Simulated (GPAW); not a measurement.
Planning a run of GPAW 26.7.0 on BP (P6_3mc). The input:

```python
import json
import numpy as np
from gpaw.mpi import world
from gpaw.response.g0w0 import G0W0

gw = G0W0('full.gpw',
    filename='gw',
    kpts=[0, 4],
    bands=(6, 10),
    ecut=120,
    nbands=139,
    integrate_gamma='WS',
    frequencies={'type': 'nonlinear', 'domega0': 0.1, 'omega2': 15.0},
    eta=0.1,
    nblocksmax=True)
gw.calculate()
res = {mode: {k: v for k, v in r.items() if k != 'sigma_eskwn'}
       for mode, r in gw.all_results.items()}

if world.rank == 0:
    with open('result.json', 'w') as f:
        json.dump(res, f, default=lambda x: x.tolist())
```

```sh
mpirun -n 4 gpaw python run.py
```

The stored states that it reads are on a 3×3×2 mesh. It takes space group P6_3mc (No. 186, hexagonal). The conventional cell has a = 3.188 Å, b = 3.188 Å, c = 5.290 Å, α = 90.00°, β = 90.00°, γ = 120.00°. Nearest to B lie 4 P at 1.96 to 1.98 Å. Nearest to P lie 4 B at 1.96 to 1.98 Å. Farther neighbours are not listed.

Question: How long will it take on 4 MPI ranks of Arm Neoverse V1, shared host, and how much memory?

It took 39 s; on shared hardware allow 20 s to 78 s. Peak host memory was 1.4 GiB.

The screening grows as filled bands × empty bands × pairs of k points, times the square of the screening basis for the matrix.

[Paths, hosts, dates, memory and timing lines, banners, echoed tables and standing remarks are left out of the program output.]

[Logs are printed without paths, hosts, clocks, repeated set-up lines and the standing remarks that a program may print on its own settings, such as how far it seeks lower states.]

[Runs of the session that timed out or met a known fault of the program may be left out.]

[Hosts, paths, dates, database ids (printed as entryN), source tags and the programs' standing remarks are cut or masked in the printed files.]
